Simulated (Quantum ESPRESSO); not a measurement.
# Li2O: heat capacity C_V against temperature, fitted and tested on a withheld row

System: Li2O, 2 Li and 1 O in the cell, space group Fm-3m. Cell as run: a = 3.176, b = 3.176, c = 3.176 Å, angles 60.0, 60.0, 60.0°, 3 atoms. From the study “Li2O (Fm-3m): interpolated phonons against the q mesh”.

Method: DFT LDA, scalar-relativistic, plane waves, PseudoDojo norm-conserving pseudopotentials (Quantum ESPRESSO 7.5). Settings shared by all rows: cutoff 84 Ry, 8×8×8 k-mesh, fixed occupations, 4×4×4 q-mesh, acoustic sum rule “simple”, DOS mesh 17×17×17. The two densest meshes still part, so the bands between solved points are not converged. Each mesh is exact only on its own points: even meshes hold the zone-boundary points at one half, odd ones interpolate them. These are harmonic frequencies at zero temperature: anharmonic shifts and linewidths and thermal expansion are left out.

Harmonic thermodynamic functions per atom, summed over the density of states scaled to three modes an atom; melting is ignored.

Computed values, one withheld:

```
temperature (K)  heat capacity C_V (J/mol-atom/K)
              0                              0.00
             50                              0.32
            100                              2.99
            200                             11.38
            300                             16.85
            400                             19.79
            500                             21.43
            600                             22.42
            700                             23.05
            800                                 ?
            900                             23.77
           1000                             23.98
```

Q: Choose a law, fit it, and give the withheld heat capacity C_V (temperature = 800 K).

**Law.** At high temperature the harmonic heat capacity approaches 3R as C_V = 3R (1 − Θ²/20T²), a straight line in 1/T², with Θ the second-moment Debye temperature. Only rows above 0.85 × 3R are used. In symbols, C_V = c0 + c1 (10⁴/T²), with heat capacity C_V in J/mol-atom/K.

**Fit.** Least squares on 5 rows: the means are 0.0221064 for 10⁴/T² and 22.93 for the value; the sums about the means are Sxx = 5.9706e-4 and Sxy = -0.0508472. So c1 = Sxy/Sxx = -85.1622 and c0 = 22.93 − c1 × 0.0221064 = 24.8126.

```
temperature (K)    10⁴/T²  computed     fit  computed − fit
            500      0.04     21.43  21.406           0.024
            600  0.027778     22.42  22.447          -0.027
            700  0.020408     23.05  23.075          -0.025
            900  0.012346     23.77  23.761           0.009
           1000      0.01     23.98  23.961           0.019
```

The intercept, 24.81, stands against 3R = 24.94 J/(mol K). From the slope, Θ = √(−20 × 10⁴ c1 / c0) = 829 K. The 1/T⁴ term that the line leaves out flattens the slope, so this Θ is somewhat low.

**Prediction.** At temperature = 800 K, 10⁴/T² = 0.015625, so the law predicts 23.482 J/mol-atom/K. The computed value is 23.47 J/mol-atom/K, 0.012 below the prediction (0.1 % of it). The row lies between fitted rows, so this is an interpolation. The miss is smaller than the rms residual of the fit, 0.022.

Wall times in the study that this comes from, which may hold more runs than are used here (LDA, Li2O, 3 atoms, k-mesh 8×8×8, cutoff 84 Ry), on shared hosts:

| program | run | q-mesh | hardware | wall time |
| --- | --- | --- | --- | --- |
| Quantum ESPRESSO's pw.x | SCF | – | 4 MPI ranks of Arm Neoverse V1 | 3.5 s |
| Quantum ESPRESSO's ph.x | phonons by linear response | 4×4×4 | 4 MPI ranks of Arm Neoverse V1 | 22 min |
| Quantum ESPRESSO's matdyn.x | phonon density of states | 4×4×4 | 1 thread of Arm Neoverse V1 | 20 s |

Each time is that of one step. Some steps read the files of earlier runs, which need not all be listed here.

[Host names and launcher messages were left out of these logs when they were recorded.]

[Logs are printed without paths, hosts, clocks, repeated set-up lines and the standing remarks that a program may print on its own settings, such as how far it seeks lower states.]

[Hosts, paths, dates, database ids (printed as entryN), source tags and the programs' standing remarks are cut or masked in the printed files.]
